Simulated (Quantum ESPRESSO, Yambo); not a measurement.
# Excitons of GaN (F-43m) on ever denser meshes, part 2 of 4

Wanted: excitons and ε₂ of GaN (F-43m), with cost.

Quantum ESPRESSO 7.5 and Yambo 5.3.0; PBE and many-body steps on it, plane waves. Known limits of the many-body steps: not at the basis limit; exchange with frozen shells missing; no spin-orbit coupling; bindings not settled in the k mesh.

So far. Step 4 (Screening and self-energy, 6×6×6 mesh, 60 bands …): The gap on the mesh goes from 1.76 eV to 2.02 eV, a correction of +0.26 eV. Step 5 (Excitons): The lowest state lies at 1.695 eV, 0.324 eV under the direct gap.

## (6) Levels from G0W0

This step: Bethe-Salpeter equation on PBE with G0W0 levels, plane waves, norm-conserving pseudopotentials.

File bse4.in:

```
optics
bss
bse
em1s
dipoles
rim_cut
RandQpts= 1000000
RandGvec= 1 RL
Chimod= "HARTREE"
BSKmod= "SEX"
BSEmod= "resonant"
BSSmod= "d"
BSENGexx= 30 Ry
BSENGBlk= 6 Ry
% BSEQptR
 1 | 1 |
%
% BSEBands
 7 | 14 |
%
% BEnRange
 0 | 6 | eV
%
% BDmRange
 0.1 | 0.1 | eV
%
BEnSteps= 121
% BLongDir
 1 | 0 | 0 |
%
% BndsRnXs
 1 | 33 |
%
NGsBlkXs= 6 Ry
% LongDrXs
 1 | 1 | 1 |
%
KfnQPdb= "E < ./gw1/ndb.QP"
WRbsWF
```

On the command line:

```sh
> OMP_NUM_THREADS=1 mpirun -n 4 yambo -F bse4.in -J bse4,bse3_W -C bse4 > bse4.log
```

The log of the run:

```text
 Yambo, version 5.3.0

 [02] CORE Variables Setup
 =========================

  [... cell, symmetries and grids as in the set-up ...]

  [02.05] Energies & Occupations
  ==============================

  [X] === General ===
  [X] Electronic Temperature                        :  0.000000  0.000000 [eV K]
  [X] Bosonic    Temperature                        :  0.000000  0.000000 [eV K]
  [X] Finite Temperature mode                       : no
  [X] El. density                                   :  0.78645E+24 [cm-3]
  [X] Fermi Level                                   :  10.59023 [eV]

  [X] === Gaps and Widths ===
  [X] Conduction Band Min                           :  1.758709 [eV]
  [X] Valence Band Max                              :  0.000000 [eV]
  [X] Filled Bands                                  :   9
  [X] Empty Bands                                   :   10   60
  [X] Direct Gap                                    :  1.758709 [eV]
  [X] Direct Gap localized at k                     :  1
  [X] Indirect Gap                                  :  1.758709 [eV]
  [X] Indirect Gap between kpts                     :  1  1
  [X] Last valence band width                       :  3.415581 [eV]
  [X] 1st conduction band width                     :  4.786272 [eV]

 [03] Transferred momenta grid and indexing
 ==========================================

 IBZ Q-points                                      :  16
 BZ  Q-points                                      :  216

 K/Q-points units:
 rlu = crystal or reduced units; cc = cartesian coordinates; iku = interal k-units

 Q [ 1]         [rlu]:  0.000000  0.000000  0.000000
 Q [ 2]         [rlu]:  0.28534E-17  0.28534E-17  0.16667
 Q [ 3]         [rlu]:  0.57068E-17  0.57068E-17  0.33333
[...]
[K+QP] === Gaps and Widths ===
  [K+QP] Conduction Band Min                        :  2.018436 [eV]
  [K+QP] Valence Band Max                           : -0.983644E-5 [eV]
  [K+QP] Filled Bands                               :   9
  [K+QP] Empty Bands                                :   10   60
  [K+QP] Direct Gap                                 :  2.018446 [eV]
  [K+QP] Direct Gap localized at k                  :  1
  [K+QP] Indirect Gap                               :  2.018446 [eV]
  [K+QP] Indirect Gap between kpts                  :  1  1
  [K+QP] Last valence band width                    :  4.395213 [eV]
  [K+QP] 1st conduction band width                  :  5.341130 [eV]

  [coarse-grid] Minimum Bare Gap        [ev]:  1.758709
  [coarse-grid] Minimum Gap Correction  [ev]:  0.259738

  Eqp @ K [ 1]
   -15.9056     -13.5663     -13.5663     -13.5663     -13.2602     -13.2602    -0.114968E-4   0.00000
  -0.983644E-5   2.01844      10.4605      10.4603      10.4606      17.7261      18.9523      18.9523
   18.95230  19.90759  19.90759  22.82588  32.91385  32.91385  32.91385  45.98241
  Eqp @ K [ 2]
[...]
Eqp @ K [ 3]
[...]
Eqp @ K [ 8]
[...]
Eqp @ K [ 9]
[...]
[... 5 further rows ...]
   -4.39522   5.98363   8.85195  12.22363  11.86933  15.40721  21.25618  23.61685
   25.17267  27.76783  30.26841  31.19363  31.49394  32.42737  34.65351  38.71041

 [06] Dipoles
 ============

  [06.01] Setup: observables and procedures
  =========================================

  [WARNING] [r,Vnl^pseudo] included in position and velocity dipoles.

  [WARNING] In case H contains other non local terms, these are neglected

 [07] Static Dielectric Matrix
 =============================

    [08.01.05.02] Main kernel loop
    ==============================

    [08.01.05.03] Wave-Function Phases
    ==================================

    [BSE] WF phases found       :  67.43164 [o/o]

   [08.01.06] BSE solver(s) @q1
   ============================

   [08.01.07] Diago Solver @q1
   ===========================

 [11] Game Over & Game summary
```

Numbers from this step:

| Property | Result |
| --- | --- |
| transitions in the window | 3240 |
| direct gap of the transition levels | 2.018 eV |
| lowest state | 1.695 eV |
| first strong exciton (over a fiftieth of the strongest listed) | 1.695 eV |
| binding of the lowest state below the direct gap | 0.3230 eV |
| Coulomb term of one mesh cell | 0.3666 eV |

The binding is 0.88 times the screened Coulomb term of one mesh cell (0.37 eV), so it is not shown settled.

The lowest state lies at 1.695 eV, 0.323 eV under the direct gap.

## (7) Triplet (no exchange term)

This step: Bethe-Salpeter equation on PBE with a scissors shift, plane waves, norm-conserving pseudopotentials.

bse5.in, as its differences from bse4.in of step 6:

```diff
@@ -12,3 +12,3 @@
 BSSmod= "d"
-BSENGexx= 30 Ry
+BSENGexx= 1 RL
 BSENGBlk= 6 Ry
@@ -37,3 +37,5 @@
 %
-KfnQPdb= "E < ./gw1/ndb.QP"
+% KfnQP_E
+ 0.26 | 1.0 | 1.0 |
+%
 WRbsWF
```

On the command line:

```sh
> OMP_NUM_THREADS=1 mpirun -n 4 yambo -F bse5.in -J bse5,bse3_W -C bse5 > bse5.log
```

The log of the run:

```text
 Yambo, version 5.3.0

 [02] CORE Variables Setup
 =========================

  [... cell, symmetries and grids as in the set-up ...]

  [02.05] Energies & Occupations
  ==============================

  [X] === General ===
  [X] Electronic Temperature                        :  0.000000  0.000000 [eV K]
  [X] Bosonic    Temperature                        :  0.000000  0.000000 [eV K]
  [X] Finite Temperature mode                       : no
  [X] El. density                                   :  0.78645E+24 [cm-3]
  [X] Fermi Level                                   :  10.59023 [eV]

  [X] === Gaps and Widths ===
  [X] Conduction Band Min                           :  1.758709 [eV]
  [X] Valence Band Max                              :  0.000000 [eV]
  [X] Filled Bands                                  :   9
  [X] Empty Bands                                   :   10   60
  [X] Direct Gap                                    :  1.758709 [eV]
  [X] Direct Gap localized at k                     :  1
  [X] Indirect Gap                                  :  1.758709 [eV]
  [X] Indirect Gap between kpts                     :  1  1
  [X] Last valence band width                       :  3.415581 [eV]
  [X] 1st conduction band width                     :  4.786272 [eV]

 [03] Transferred momenta grid and indexing
 ==========================================

 IBZ Q-points                                      :  16
 BZ  Q-points                                      :  216

 K/Q-points units:
 rlu = crystal or reduced units; cc = cartesian coordinates; iku = interal k-units

 Q [ 1]         [rlu]:  0.000000  0.000000  0.000000
 Q [ 2]         [rlu]:  0.28534E-17  0.28534E-17  0.16667
 Q [ 3]         [rlu]:  0.57068E-17  0.57068E-17  0.33333
[...]
[K+QP] === Gaps and Widths ===
  [K+QP] Conduction Band Min                        :  2.018709 [eV]
  [K+QP] Valence Band Max                           :  0.000000 [eV]
  [K+QP] Filled Bands                               :   9
  [K+QP] Empty Bands                                :   10   60
  [K+QP] Direct Gap                                 :  2.018709 [eV]
  [K+QP] Direct Gap localized at k                  :  1
  [K+QP] Indirect Gap                               :  2.018709 [eV]
  [K+QP] Indirect Gap between kpts                  :  1  1
  [K+QP] Last valence band width                    :  3.415581 [eV]
  [K+QP] 1st conduction band width                  :  4.786272 [eV]

  [coarse-grid] Minimum Bare Gap        [ev]:  1.758709
  [coarse-grid] Minimum Gap Correction  [ev]:  0.260000

  Eqp @ K [ 1]
   -15.9056     -13.5663     -13.5663     -13.5663     -13.2602     -13.2602    -0.126077E-7 -0.756754E-8
    0.00000   2.01871  10.61605  10.61605  10.61605  17.87427  19.10045  19.10045
   19.10045  20.05574  20.05574  22.97404  33.06200  33.06200  33.06200  46.13056
  Eqp @ K [ 2]
[...]
Eqp @ K [ 3]
[...]
Eqp @ K [ 8]
[...]
Eqp @ K [ 9]
[...]
[... 5 further rows ...]
   -3.41558   5.58127   8.18918  11.58713  11.64466  15.02833  20.87730  23.23798
   24.79379  27.38896  29.88953  30.81475  31.11506  32.04849  34.27463  38.33153

 [06] Dipoles
 ============

  [06.01] Setup: observables and procedures
  =========================================

  [WARNING] [r,Vnl^pseudo] included in position and velocity dipoles.

  [WARNING] In case H contains other non local terms, these are neglected

 [07] Static Dielectric Matrix
 =============================

    [08.01.05.02] Main kernel loop
    ==============================

    [08.01.05.03] Wave-Function Phases
    ==================================

    [BSE] WF phases found       :  67.43164 [o/o]

   [08.01.06] BSE solver(s) @q1
   ============================

   [08.01.07] Diago Solver @q1
   ===========================

 [11] Game Over & Game summary
```

The lowest triplet lies at 1.675 eV; without spin-orbit coupling triplets are dark, so no spectrum is read.

## (8) Beyond Tamm-Dancoff

bse6.in, as its differences from bse5.in of step 7:

```diff
@@ -10,5 +10,5 @@
 BSKmod= "SEX"
-BSEmod= "resonant"
+BSEmod= "coupling"
 BSSmod= "d"
-BSENGexx= 1 RL
+BSENGexx= 30 Ry
 BSENGBlk= 6 Ry
@@ -18,3 +18,3 @@
 % BSEBands
- 7 | 14 |
+ 7 | 12 |
 %
```

On the command line:

```sh
> OMP_NUM_THREADS=1 mpirun -n 4 yambo -F bse6.in -J bse6,bse3_W -C bse6 > bse6.log
```

The log of the run:

```text
 Yambo, version 5.3.0

 [02] CORE Variables Setup
 =========================

  [... cell, symmetries and grids as in the set-up ...]

  [02.05] Energies & Occupations
  ==============================

  [X] === General ===
  [X] Electronic Temperature                        :  0.000000  0.000000 [eV K]
  [X] Bosonic    Temperature                        :  0.000000  0.000000 [eV K]
  [X] Finite Temperature mode                       : no
  [X] El. density                                   :  0.78645E+24 [cm-3]
[...]
=========================================

  [WARNING] [r,Vnl^pseudo] included in position and velocity dipoles.

  [WARNING] In case H contains other non local terms, these are neglected

 [07] Static Dielectric Matrix
 =============================

    [08.01.05.02] Main kernel loop
    ==============================

    [08.01.05.03] Wave-Function Phases
    ==================================

    [BSE] WF phases found       :  68.09896 [o/o]

   [08.01.06] BSE solver(s) @q1
   ============================

   [08.01.07] Diago Solver @q1
   ===========================

   [WARNING] Parallel non-herm diag not yet implemented. Switching to LK

 [11] Game Over & Game summary
```

Numbers from this step:

```yaml
transitions_in_the_window: 1944
direct_gap_of_the_transition_levels: 2.019 eV
lowest_state: 1.693 eV
first_strong_exciton_over_a_fiftieth_of_the_strongest_listed: 1.693 eV
binding_of_the_lowest_state_below_the_direct_gap: 0.3255 eV
coulomb_term_of_one_mesh_cell: 0.3666 eV
```

The binding is 0.89 times the screened Coulomb term of one mesh cell (0.37 eV), so it is not shown settled.

The lowest state lies at 1.693 eV, 0.326 eV under the direct gap.

The program warns that the window of bands cuts a degenerate level, which breaks the symmetry of states and spectrum.

## (9) Finite momentum (q 2)

File bse7.in:

```
optics
bss
bse
em1s
dipoles
rim_cut
RandQpts= 1000000
RandGvec= 1 RL
Chimod= "HARTREE"
BSKmod= "SEX"
BSEmod= "resonant"
BSSmod= "d"
BSENGexx= 30 Ry
BSENGBlk= 6 Ry
% BSEQptR
 2 | 2 |
%
% BSEBands
 7 | 13 |
%
% BEnRange
 0 | 5 | eV
%
% BDmRange
 0.1 | 0.1 | eV
%
BEnSteps= 101
% BLongDir
 1 | 0 | 0 |
%
% BndsRnXs
 1 | 33 |
%
NGsBlkXs= 6 Ry
% LongDrXs
 1 | 1 | 1 |
%
% KfnQP_E
 0.26 | 1.0 | 1.0 |
%
WRbsWF
```

On the command line:

```sh
> OMP_NUM_THREADS=1 mpirun -n 4 yambo -F bse7.in -J bse7,bse3_W -C bse7 > bse7.log
```

The log of the run:

```text
 Yambo, version 5.3.0

 [02] CORE Variables Setup
 =========================

  [... cell, symmetries and grids as in the set-up ...]

  [02.05] Energies & Occupations
  ==============================

  [X] === General ===
  [X] Electronic Temperature                        :  0.000000  0.000000 [eV K]
  [X] Bosonic    Temperature                        :  0.000000  0.000000 [eV K]
  [X] Finite Temperature mode                       : no
  [X] El. density                                   :  0.78645E+24 [cm-3]
[...]
[06] Dipoles
 ============

  [06.01] Setup: observables and procedures
  =========================================

  [WARNING] [r,Vnl^pseudo] included in position and velocity dipoles.

  [WARNING] In case H contains other non local terms, these are neglected

 [07] Static Dielectric Matrix
 =============================

    [08.01.05.02] Main kernel loop
    ==============================

    [08.01.05.03] Wave-Function Phases
    ==================================

    [BSE] WF phases found       :  66.01562 [o/o]

   [08.01.06] BSE solver(s) @q2
   ============================

   [08.01.07] Diago Solver @q2
   ===========================

 [11] Game Over & Game summary
```

Numbers from this step:

```yaml
transitions_in_the_window: 2592
lowest_state: 1.964 eV
first_strong_exciton_over_a_fiftieth_of_the_strongest_listed: 3.303 eV
```

The lowest state lies at 1.964 eV.

The program warns that the window of bands cuts a degenerate level, which breaks the symmetry of states and spectrum.

## (10) Finite momentum (q 3)

bse8.in, as its differences from bse7.in of step 9:

```diff
@@ -15,3 +15,3 @@
 % BSEQptR
- 2 | 2 |
+ 3 | 3 |
 %
```

On the command line:

```sh
> OMP_NUM_THREADS=1 mpirun -n 4 yambo -F bse8.in -J bse8,bse3_W -C bse8 > bse8.log
```

The log of the run:

```text
 Yambo, version 5.3.0

 [02] CORE Variables Setup
 =========================

  [... cell, symmetries and grids as in the set-up ...]

  [02.05] Energies & Occupations
  ==============================

  [X] === General ===
  [X] Electronic Temperature                        :  0.000000  0.000000 [eV K]
  [X] Bosonic    Temperature                        :  0.000000  0.000000 [eV K]
  [X] Finite Temperature mode                       : no
  [X] El. density                                   :  0.78645E+24 [cm-3]
[...]
[06] Dipoles
 ============

  [06.01] Setup: observables and procedures
  =========================================

  [WARNING] [r,Vnl^pseudo] included in position and velocity dipoles.

  [WARNING] In case H contains other non local terms, these are neglected

 [07] Static Dielectric Matrix
 =============================

    [08.01.05.02] Main kernel loop
    ==============================

    [08.01.05.03] Wave-Function Phases
    ==================================

    [BSE] WF phases found       :  66.01562 [o/o]

   [08.01.06] BSE solver(s) @q3
   ============================

   [08.01.07] Diago Solver @q3
   ===========================

 [11] Game Over & Game summary
```

Numbers from this step:

* transitions in the window: 2592
* lowest state: 2.441 eV
* first strong exciton (over a fiftieth of the strongest listed): 4.435 eV

The lowest state lies at 2.441 eV.

The program warns that the window of bands cuts a degenerate level, which breaks the symmetry of states and spectrum.

## (11) RPA with local fields (no direct term)

File bse9.in:

```
optics
bss
bse
em1s
dipoles
rim_cut
RandQpts= 1000000
RandGvec= 1 RL
Chimod= "HARTREE"
BSKmod= "HARTREE"
BSEmod= "resonant"
BSSmod= "h"
BSENGexx= 30 Ry
BSENGBlk= 6 Ry
% BSEQptR
 1 | 1 |
%
% BSEBands
 7 | 14 |
%
% BEnRange
 0 | 7 | eV
%
% BDmRange
 0.1 | 0.1 | eV
%
BEnSteps= 141
% BLongDir
 1 | 0 | 0 |
%
% BndsRnXs
 1 | 33 |
%
NGsBlkXs= 6 Ry
% LongDrXs
 1 | 1 | 1 |
%
% KfnQP_E
 0.26 | 1.0 | 1.0 |
%
BSHayTrs= -0.02
```

On the command line:

```sh
> OMP_NUM_THREADS=1 mpirun -n 4 yambo -F bse9.in -J bse9,bse3_W -C bse9 > bse9.log
```

The log of the run:

```text
 Yambo, version 5.3.0

 [02] CORE Variables Setup
 =========================

  [... cell, symmetries and grids as in the set-up ...]

  [02.05] Energies & Occupations
  ==============================

  [X] === General ===
  [X] Electronic Temperature                        :  0.000000  0.000000 [eV K]
  [X] Bosonic    Temperature                        :  0.000000  0.000000 [eV K]
  [X] Finite Temperature mode                       : no
  [X] El. density                                   :  0.78645E+24 [cm-3]
[...]
[BSE] Exchange components :   459

   [08.01.06] Main kernel loop
   ===========================

  [08.02] BSE solver(s) @q1
  =========================

  [08.03] Haydock Solver in the optics basis @q1 using the hermitian scheme
  =========================================================================

  Accuracy (requested)      : -0.020000 [o/o]

  [WARNING] [EPS_extend] Possible inaccuracy in the EPS prolungation

  [WARNING] [EPS_extend] Possible inaccuracy in the EPS prolungation

  [WARNING] [EPS_extend] Possible inaccuracy in the EPS prolungation

  [WARNING] [EPS_extend] Possible inaccuracy in the EPS prolungation
  Iterations                :   48

 [11] Game Over & Game summary
```

Numbers from this step:

```
transitions in the window           : 3240
direct gap of the transition levels : 2.019 eV
```

The ε₂ has structure finer than the step of the table below, so its rows give means over 0.25 eV, whole bins alone (the curve runs from 0 to 7 eV). Peaks (eV: height): BSE 2.050: 7.38, 3.900: 9.06, 4.950: 2.93, 5.550: 10.2, 5.900: 5.08, 6.700: 10.6; no electron-hole interaction 2.000: 7.79, 3.900: 10.3, 4.900: 3.46, 5.500: 11.6, 5.900: 5.13, 6.650: 12.7.

Field along x; broadening 0.1 eV; transition window only. Limits: finite bands, cutoff and mesh; exchange with frozen shells missing; no spin-orbit coupling. ε₂ against photon energy; means over each step:

```
photon energy (eV)     BSE  no electron-hole interaction
              0.25  0.0556                        0.0595
              0.50  0.0671                        0.0718
              0.75  0.0845                        0.0906
              1.00   0.114                         0.123
              1.25   0.174                         0.187
              1.50   0.333                         0.363
              1.75    1.12                          1.26
              2.00    5.31                          5.62
              2.25    1.76                          1.70
              2.50   0.457                         0.469
              2.75   0.279                         0.298
              3.00   0.263                         0.291
              3.25   0.343                         0.397
              3.50   0.681                         0.848
              3.75    3.28                          4.51
              4.00    5.74                          5.53
              4.25    1.13                          1.10
              4.50   0.636                         0.709
              4.75    1.17                          1.52
              5.00    2.18                          2.58
              5.25    2.01                          2.76
              5.50    7.52                          8.55
              5.75    4.08                          3.94
              6.00    3.36                          3.36
              6.25    2.45                          3.07
              6.50    4.01                          6.20
              6.75    7.77                          8.98
```

(Part 2 of 4 ends here.)

[Paths, hosts, dates, memory and timing lines, banners, echoed tables and standing remarks are left out of the program output.]

[Logs are printed without paths, hosts, clocks, repeated set-up lines and the standing remarks that a program may print on its own settings, such as how far it seeks lower states.]

[Runs of the session that timed out or met a known fault of the program may be left out.]

[Hosts, paths, dates, database ids (printed as entryN), source tags and the programs' standing remarks are cut or masked in the printed files.]
